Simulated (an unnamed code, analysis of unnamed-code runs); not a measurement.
# Al_N (−2) in a 54-atom cell of AlN (F-43m)

Aim: the structure, spin and electronic states of Al_N in AlN (F-43m) with charge −2. The model is a cell of 54 host atoms with 1 N taken out and 1 Al put in.

Program: the unnamed code. Level of theory: plane-wave PAW DFT, PBE; relaxation and single points of a defect supercell at fixed charge in a uniform background. Results are calculated unless marked as measured.

## 1. The structure

The cell holds 54 atoms: 28 Al and 26 N. Cell: a = 9.339 Å, b = 9.339 Å, c = 9.339 Å, α = 60.0°, β = 60.0°, γ = 60.0°. It derives from AlN (space group F-43m). Nearest the centre at fractional (0.417, 0.417, 0.417): Al28 at 0.00 Å, Al29 at 1.91 Å, Al45 at 1.91 Å, Al33 at 1.91 Å, Al27 at 1.91 Å, N46 at 3.11 Å, N34 at 3.11 Å, N30 at 3.11 Å. The cell carries charge −2.

Coordinates:

```xyz
54
Lattice="0.0000 6.6037 6.6037 6.6037 0.0000 6.6037 6.6037 6.6037 0.0000" Properties=species:S:1:pos:R:3 pbc="T T T"
Al    0.0000    0.0000    0.0000
N     1.1006    1.1006    1.1006
Al    2.2012    2.2012    0.0000
N     3.3019    3.3019    1.1006
Al    4.4025    4.4025    0.0000
N     5.5031    5.5031    1.1006
Al    2.2012    0.0000    2.2012
N     3.3019    1.1006    3.3019
Al    4.4025    2.2012    2.2012
N     5.5031    3.3019    3.3019
Al    6.6037    4.4025    2.2012
N     7.7044    5.5031    3.3019
Al    4.4025    0.0000    4.4025
N     5.5031    1.1006    5.5031
Al    6.6037    2.2012    4.4025
N     7.7044    3.3019    5.5031
Al    8.8050    4.4025    4.4025
N     9.9056    5.5031    5.5031
Al    0.0000    2.2012    2.2012
N     1.1006    3.3019    3.3019
Al    2.2012    4.4025    2.2012
N     3.3019    5.5031    3.3019
Al    4.4025    6.6037    2.2012
N     5.5031    7.7044    3.3019
Al    2.2012    2.2012    4.4025
N     3.3019    3.3019    5.5031
Al    4.4025    4.4025    4.4025
Al    5.5031    5.5031    5.5031
Al    6.6037    6.6037    4.4025
N     7.7044    7.7044    5.5031
Al    4.4025    2.2012    6.6037
N     5.5031    3.3019    7.7044
Al    6.6037    4.4025    6.6037
N     7.7044    5.5031    7.7044
Al    8.8050    6.6037    6.6037
N     9.9056    7.7044    7.7044
Al    0.0000    4.4025    4.4025
N     1.1006    5.5031    5.5031
Al    2.2012    6.6037    4.4025
N     3.3019    7.7044    5.5031
Al    4.4025    8.8050    4.4025
N     5.5031    9.9056    5.5031
Al    2.2012    4.4025    6.6037
N     3.3019    5.5031    7.7044
Al    4.4025    6.6037    6.6037
N     5.5031    7.7044    7.7044
Al    6.6037    8.8050    6.6037
N     7.7044    9.9056    7.7044
Al    4.4025    4.4025    8.8050
N     5.5031    5.5031    9.9056
Al    6.6037    6.6037    8.8050
N     7.7044    7.7044    9.9056
Al    8.8050    8.8050    8.8050
N     9.9056    9.9056    9.9056
```

Screening for the image-charge correction: ε∞ = 4.64, ε0 = 8.51, computed on the host (DFPT, PBEsol, on the r2SCAN cell), and a cell off the functional's own equilibrium shifts the ionic part.

The cell's shortest repeat is 9.3 Å.

## 2. Relaxation, PBE

Each atom starts 0.05 Å or so off its site in a random direction: a symmetric start keeps its symmetry, and would miss off-centre moves and Jahn–Teller distortions. Forces are taken at the zone centre alone. The cell holds 2 electrons more than the neutral one, with a uniform background that keeps it neutral on the whole.

The input, qm2.relax_smeared/input.yaml:

```yaml
crystal:
  lattice:
    - [0.0, 2.20124979, 2.20124979]
    - [2.20124979, 0.0, 2.20124979]
    - [2.20124979, 2.20124979, 0.0]
  atoms:
    - { symbol: Al, position: [0.0, 0.0, 0.0] }
    - { symbol: "N", position: [0.25, 0.25, 0.25] }
  supercell: [3, 3, 3]
  defects: [{ substitution: { at: 27, symbol: Al } }]
total_charge: -2
basis:
  ecutwfc: 420
  xc_grid: 2
hamiltonian:
  xc: pbe
  pseudopotentials: { kind: paw, paw: { folder: soft_1 } }
kpoints:
  mp_grid: { grid: [1, 1, 1] }
scf:
  occupations: { method: fermi_dirac, width: 0.01 }
  max_iter: 80
output:
  forces: true
  charged_corrections: { epsilon: 4.64, static_epsilon: 8.51 }
relax:
  f_tol: 0.01
  max_steps: 80
  random_displacement: { amplitude: 0.05, seed: 9921 }
checkpoint:
  write: "../qm2.relax_smeared.run"
  compress: false
  write_wavefunctions: true
  write_every: 100000
```

On the command line:

```
dft run input.yaml --threads 4 --pin off --max-ram 7536MiB --backend cpu --events-out ev --progress --plain --runs-dir out
```

Numbers of over 12 decimals in the logs are rounded to 6 here.

The program printed:

```text
[... repeated set-up lines and file paths are left out, and long positions are rounded to six places ...]
Engine: dft, aarch64-unknown-linux-gnu
Pseudopotentials: kind: paw
Pseudopotential: Al, paw, valence charge 3, recommended cutoff 420 eV (normal), soft_1/Al.paw
Pseudopotential: N, paw, valence charge 5, recommended cutoff 420 eV (normal), soft_1/N.paw
Functional definition: PBE
  parameter kappa = 0.804
  parameter beta = 0.066725
  exchange = pbe_x(kappa = kappa, mu = beta*pi^2/3)
  correlation = pbe_c(beta = beta)
Crystal: 54 atoms, lattice volume = 575.972 Å³
Basis set: ecut = 420 eV, 11191 PW (Γ), exchange–correlation on 128×128×128 points (8 copies of the dense FFT grid, shifted against one another)
Bands: 162, of which v1, the nominal top of the filled ones, is band 108 counted from 1 (107 counted from 0)
Symmetry: 1 space group operations
k-points: 1
Non-local potential: Al, projectors of the file, l = 0: 2, l = 1: 2, l = 2: 1
Non-local potential: N, projectors of the file, l = 0: 2, l = 1: 2, l = 2: 1
PAW form: soft (Blöchl's): semilocal exchange-correlation on the pseudo side does not see the compensation charge
PAW one-centre angular grid: Al, 110 points (default); XC on 64 Gauss nodes
PAW one-centre angular grid: N, 110 points (default); XC on 64 Gauss nodes
Initial density: superposition of atomic densities (chi_scale 0.1, normalization cell, long waves kept (reshape's long-wave potential 0.30 eV rms))
Initial wavefunctions: pseudopotential atomic-orbital guess
Functional: x = pbe(κ = 0.804, μ = 0.219515), c = pbe(β = 0.066725)
SCF iter   1: F=—  HF=-25101.764850 eV  |F-HF|=—  |Δ(HF+E_count)|=         —  Δρ=1.25e-1  dr2=1.27e2  ethr=3.10e-3  ⟨swp⟩=6.0  Hψ=720  notcnv=0  defer=28
preconditioner: auto → Resta (q_TF=auto, 2.317 Å⁻¹)  ε∞=3.8  [insulator: Δε(μ)=3.579 eV  Ē_g=13.552 eV  σ=0.010 eV  W_gap=1.00  n_scr=112 (ndim 8)  ℏωp=22.7 eV  f_vac=0.000  D(μ)=0.00/eV (n_scr^D=0)  ε∞_Penn≈3.8]
SCF iter   2: F=—  HF=-25065.514041 eV  |F-HF|=—  |Δ(HF+E_count)|=    3.63e1  Δρ=4.61e-2  dr2=1.31e1  ethr=3.10e-3  ⟨swp⟩=4.0  Hψ=369  notcnv=0  defer=47
SCF iter   3: F=—  HF=-25062.616659 eV  |F-HF|=—  |Δ(HF+E_count)|=    2.90e0  Δρ=2.09e-2  dr2=2.08e0  ethr=3.10e-3  ⟨swp⟩=2.0  Hψ=238  notcnv=0  defer=47
SCF iter   4: F=—  HF=-25062.361177 eV  |F-HF|=—  |Δ(HF+E_count)|=   2.55e-1  Δρ=4.12e-3  dr2=7.40e-2  ethr=9.61e-4  ⟨swp⟩=2.0  Hψ=194  notcnv=0  defer=47
SCF iter   5: F=—  HF=-25062.380944 eV  |F-HF|=—  |Δ(HF+E_count)|=   1.98e-2  Δρ=1.10e-3  dr2=9.34e-3  ethr=3.43e-5  ⟨swp⟩=2.0  Hψ=178  notcnv=0  defer=47
SCF iter   6: F=—  HF=-25062.380111 eV  |F-HF|=—  |Δ(HF+E_count)|=   8.32e-4  Δρ=4.56e-4  dr2=1.18e-3  ethr=4.32e-6  ⟨swp⟩=2.0  Hψ=229  notcnv=0  defer=47
SCF iter   7: F=—  HF=-25062.380778 eV  |F-HF|=—  |Δ(HF+E_count)|=   6.66e-4  Δρ=1.33e-4  dr2=1.72e-4  ethr=5.45e-7  ⟨swp⟩=2.0  Hψ=269  notcnv=0  defer=47
SCF iter   8: F=—  HF=-25062.380767 eV  |F-HF|=—  |Δ(HF+E_count)|=   1.08e-5  Δρ=4.49e-5  dr2=1.18e-5  ethr=7.96e-8  ⟨swp⟩=2.0  Hψ=197  notcnv=0  defer=47
SCF iter   9: F=-25062.380765 eV  HF=-25062.380766 eV  |F-HF|=1.02e-6  |Δ(HF+E_count)|=   1.20e-6  Δρ=1.65e-5  dr2=1.57e-6  ethr=1.16e-9  ⟨swp⟩=4.0  Hψ=436  notcnv=0
SCF 1 converged in 9 iterations: F = -25062.380765 eV  dr2 = 1.57e-6
  greatest PAW one-centre occupation: 0.789 electrons in one spin orbital (limit 2), on the N atom at site 9 (counted from 0), in its partial waves of l = 0
relax step   1: F+E_penalty+E_count = -25062.38076462 eV  Δ(F+E_penalty+E_count) = +0.000e0 eV  max|allowed force component| = 6.749e0 eV/Å  Δτ_max = 0.0000 Å  (9 SCF iters, dr2 threshold 2.50e-6 eV, accepted)
[... the SCF cycles and remarks between the steps are left out from here to the last step ...]
relax step   2: F+E_penalty+E_count = -25068.23010978 eV  Δ(F+E_penalty+E_count) = -5.849e0 eV  max|allowed force component| = 2.114e0 eV/Å  Δτ_max = 0.1976 Å  (6 SCF iters, dr2 threshold 1.00e-4 eV, accepted)
relax step   3: F+E_penalty+E_count = -25069.35262700 eV  Δ(F+E_penalty+E_count) = -1.123e0 eV  max|allowed force component| = 4.739e-1 eV/Å  Δτ_max = 0.1351 Å  (9 SCF iters, dr2 threshold 1.00e-4 eV, accepted)
relax step   4: F+E_penalty+E_count = -25069.39434301 eV  Δ(F+E_penalty+E_count) = -4.172e-2 eV  max|allowed force component| = 8.696e-2 eV/Å  Δτ_max = 0.0319 Å  (5 SCF iters, dr2 threshold 1.40e-5 eV, accepted)
relax step   5: F+E_penalty+E_count = -25069.39702101 eV  Δ(F+E_penalty+E_count) = -2.678e-3 eV  max|allowed force component| = 2.163e-2 eV/Å  Δτ_max = 0.0124 Å  (5 SCF iters, dr2 threshold 4.73e-7 eV, accepted)
SCF iter   1: F=—  HF=-25069.396568 eV  |F-HF|=—  |Δ(HF+E_count)|=         —  Δρ=2.82e-4  dr2=7.88e-4  ethr=2.63e-6  ⟨swp⟩=4.0  Hψ=371  notcnv=0  defer=47
SCF iter   2: F=—  HF=-25069.396427 eV  |F-HF|=—  |Δ(HF+E_count)|=   1.41e-4  Δρ=1.37e-4  dr2=1.10e-4  ethr=3.65e-7  ⟨swp⟩=2.0  Hψ=190  notcnv=0  defer=47
SCF iter   3: F=—  HF=-25069.396398 eV  |F-HF|=—  |Δ(HF+E_count)|=   2.88e-5  Δρ=5.04e-5  dr2=1.30e-5  ethr=5.08e-8  ⟨swp⟩=2.0  Hψ=180  notcnv=0  defer=47
SCF iter   4: F=—  HF=-25069.397254 eV  |F-HF|=—  |Δ(HF+E_count)|=   8.56e-4  Δρ=1.64e-5  dr2=1.36e-6  ethr=6.03e-9  ⟨swp⟩=2.0  Hψ=220  notcnv=0  defer=47
SCF iter   5: F=-25069.397254 eV  HF=-25069.397254 eV  |F-HF|=5.95e-9  |Δ(HF+E_count)|=   1.42e-7  Δρ=3.93e-6  dr2=7.18e-8  ethr=4.63e-11  ⟨swp⟩=2.0  Hψ=495  notcnv=0
SCF 6 converged in 5 iterations: F = -25069.397254 eV  dr2 = 7.18e-8
relax step   6: F+E_penalty+E_count = -25069.39725405 eV  Δ(F+E_penalty+E_count) = -2.330e-4 eV  max|allowed force component| = 1.491e-3 eV/Å  Δτ_max = 0.0046 Å  (5 SCF iters, accepted)
NSCF: frozen V_eff on 1 k-points
the band table was solved once a step of the walk had ended and its energy, with any forces and stress, was formed, with the checks that follow a solve (869 applications of the Hamiltonian). They found nothing against the state; [...]
SCF converged after 5 iterations
Free energy (F): -25069.397254 eV
Harris-Foulkes:  -25069.397254 eV  (|F-HF|=5.95e-9)
Internal energy: -25069.397253 eV  (E = F + TS)
E sigma→0 (E₀):  -25069.397254 eV
Entropy (-TS):   -0.000001 eV (-0.000 meV/atom)
Fermi energy:    10.458838 eV
--- Per-component energies (eV) ---
  E_band       = 442.433857
  E_kinetic    = 4180.635806
  E_local      = -5674.081799  (includes V_loc(G=0)·N_el)
  E_nonlocal   = 1186.094053
  E_hartree    = 2129.692487
  E_xc         = -2673.389671
  E_vxc        = -2869.272633  (∫ρ·V_xc dr)
  E_paw        = -16490.741619  (= ΣΔE_a)
  E_vpaw       = -640.349399  (= ΣTr[D̂ρ^β])
  E_aug_tail   = 0.022783  (compensation charges beyond the density's cutoff)
  E_ewald      = -7727.629294
  E_smearing   = -0.000001  (= −TS)
  E_closure    = -0.000000  (closes the sum)
  E_deformation_potential = -34.111598  (in the stress; not in F)
  Σ components = -25069.397254   (vs F -25069.397254, Δ=0.00e0)
--- Forces (eV/Å), atoms counted from 1 ---
  atom   1  Al     0.00071098     0.00089870     0.00093555
  atom   2  N      0.00035557     0.00027404     0.00036454
  [... 9 atoms left out ...]
  atom  12  N      0.00005871    -0.00038578    -0.00082754
  [... 3 atoms left out ...]
  atom  16  N      0.00039811    -0.00021911    -0.00014692
  [... 10 atoms left out ...]
  atom  27  Al     0.00053710    -0.00079771    -0.00015769
  atom  28  Al     0.00017730    -0.00032355    -0.00022956
  atom  29  Al     0.00008312     0.00019977     0.00044985
  atom  30  N      0.00016721     0.00013333     0.00067374
  [... 2 atoms left out ...]
  atom  33  Al     0.00049203    -0.00089807    -0.00042719
  atom  34  N      0.00037578     0.00045569     0.00007318
  [... 10 atoms left out ...]
  atom  45  Al    -0.00000695     0.00089921    -0.00032626
  atom  46  N      0.00047110     0.00016630     0.00020041
  [... 8 atoms left out ...]
  max |Σ_I F_I| component: 7.94e-5 eV/Å
--- Charged-cell corrections in eV (Makov–Payne, q = -2.000 e, ε = 8.510) ---
  F (periodic)     = -25069.397254  (uncorrected; the corrections below are reported, never added to it)
  E_corr1          = +1.174784  (monopole, q²α_M/2εL)
  F Makov-Payne    = -25068.222470  (F + E_corr1; no measured alignment; for a localised charge, not one spread in a band: unchecked)
  no potential alignment in this run, which stands beside a crystal: run the host's input off dft write-host-input, and read the two finished runs by dft place-levels (neither reads a slab, a wire or a sheet, whose cell leaves a vacuum)
--- Band table (eV) ---
  k-point 0: bands = ["-8.0771", "-6.8202", "-6.8202", "-6.8201", [... 154 left out ...] "17.5493", "17.5494", "18.0160", "18.0161"]
--- Relaxed structure (6 steps of the walk, 6 accepted, 0 SCFs on fresh bases) ---
  F+E_penalty+E_count = -25069.39725405 eV   max|allowed force component| = 1.491e-3 eV/Å
  atoms:
    - { symbol: Al, position: [0.000271, -1.8394226479754385e-5, 0.000103] }
    - { symbol: N, position: [0.083858, 0.083539, 0.083678] }
    [... 9 atoms left out ...]
    - { symbol: N, position: [0.072656, 0.416251, 0.761598] }
    [... 3 atoms left out ...]
    - { symbol: N, position: [0.072676, 0.761434, 0.416381] }
    [... 10 atoms left out ...]
    - { symbol: Al, position: [0.321686, 0.321346, 0.321492] }
    - { symbol: Al, position: [0.416976, 0.416496, 0.416732] }
    - { symbol: Al, position: [0.321665, 0.321333, 0.702401] }
    - { symbol: N, position: [0.416541, 0.416253, 0.761624] }
    [... 2 atoms left out ...]
    - { symbol: Al, position: [0.321697, 0.702185, 0.321501] }
    - { symbol: N, position: [0.416551, 0.761463, 0.416387] }
    [... 10 atoms left out ...]
    - { symbol: Al, position: [0.702629, 0.321326, 0.321458] }
    - { symbol: N, position: [0.761814, 0.416248, 0.416369] }
    [... 8 atoms left out ...]
```

Wall time 25 s (4 threads of Arm Neoverse N1, shared host); peak memory 0.64 GiB; 88 s of CPU time.

The steps of the relaxation:

```
step  energy less that of the first step (eV)  largest force component (eV/Å)
   1                                   0.0000                          6.7487
   2                                  -5.8493                          2.1144
   3                                  -6.9719                          0.4739
   4                                  -7.0136                          0.0870
   5                                  -7.0163                          0.0216
   6                                  -7.0165                          0.0015
```

The atoms that moved most (Å, from the sites as typed, ahead of the random displacement):

```
atom      dx      dy      dz  length
Al45  -0.157   0.157   0.157   0.273
Al29   0.157   0.157  -0.157   0.272
Al27  -0.157  -0.157  -0.157   0.272
Al33   0.157  -0.157   0.157   0.272
 N40  -0.074   0.074   0.004   0.105
 N46  -0.004   0.074   0.074   0.105
 N44  -0.074   0.004   0.074   0.105
 N24   0.004   0.074  -0.074   0.105
```

The largest force component ends at 0.0015 eV/Å, within the tolerance of 0.01 eV/Å. The energy fell by 7.02 eV, counted from the randomly displaced start.

Neighbours of Al28 at the end:

```
atom  distance (Å)
Al45         2.178
Al29         2.178
Al27         2.178
Al33         2.178
 N40         3.218
 N46         3.218
 N24         3.218
 N30         3.218
 N22         3.218
 N44         3.218
 N34         3.218
 N26         3.218
 N12         3.218
 N32         3.218
 N10         3.218
 N16         3.218
```

(Part 1 of 2 ends here.)

[Logs are printed without paths, hosts, clocks, repeated set-up lines and the standing remarks that a program may print on its own settings, such as how far it seeks lower states.]

[Hosts, paths, dates, database ids (printed as entryN), source tags and the programs' standing remarks are cut or masked in the printed files.]

[A defect's name tells the site on which it was built; relaxed atoms can leave that site.]

[For some hosts the program warned that the k-mesh of the response run may be too coarse for force constants and the static dielectric constant; such warnings are not shown here.]
